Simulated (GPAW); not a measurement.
# CsI (Pm-3m): ε∞ against the local-field cutoff

The size of the dielectric matrix of CsI (Pm-3m) is raised step by step, on the same bands.

Cell: a, b, c = 4.567, 4.567, 4.567 Å (primitive vectors), 2 atoms.

Method: GPAW 26.7.0, PBE, RPA, k-mesh 8×8×8, Lorentzian half width 0.15 eV.

Launch of the response step: `OMP_NUM_THREADS=1 python df.py`. The series took 5.4 min in all, its band step included, on 1 thread of Arm Neoverse V2 (shared host).

```
cutoff (eV)  time of the step (s)      ε∞
         20                    12  3.0940
         40                    13  3.0585
         60                    14  3.0497
        100                    22  3.0457
        150                    56       ?
```

The number of plane waves grows as cutoff^(3/2); a common extrapolation takes the result as linear in its inverse.

Working, on the rows shown:

| x = cutoff^(−3/2) (eV^−3/2) | y = ε∞ |
| --- | --- |
| 0.0111803 | 3.094 |
| 0.00395285 | 3.0585 |
| 0.00215166 | 3.0497 |
| 0.001 | 3.0457 |

Means: x̄ = 0.0045712, ȳ = 3.062. Σ(x − x̄)(y − ȳ) = 0.0003016, Σ(x − x̄)² = 6.267e-05. Slope = 0.0003016 / 6.267e-05 = 4.813; intercept = ȳ − slope · x̄ = 3.04. The line misses the rows shown by at most 0.00091.

Q: Fill in the last column of the withheld row.

A: At x = 0.00054433 the line gives y = 3.0426. The run gave 3.0440, so the extrapolation is off by 0.0014, 3 % of the range in the table.

Refitted with all rows, the slope is 4.753 and the intercept 3.0405. The line reaches 3.040 at infinite cutoff, 0.1 % from the last run, while the last two runs differ by 0.06 %. ε∞ moves in steps as shells of reciprocal vectors enter, so the limit is good only to about the larger of these. Excitons are left out; PBE gaps are as a rule too small. The values come from a sum over the points of one k-mesh and carry its error, which grows as the direct gap shrinks. Spin-orbit coupling is left out.

[Logs are printed without paths, hosts, clocks, repeated set-up lines and the standing remarks that a program may print on its own settings, such as how far it seeks lower states.]
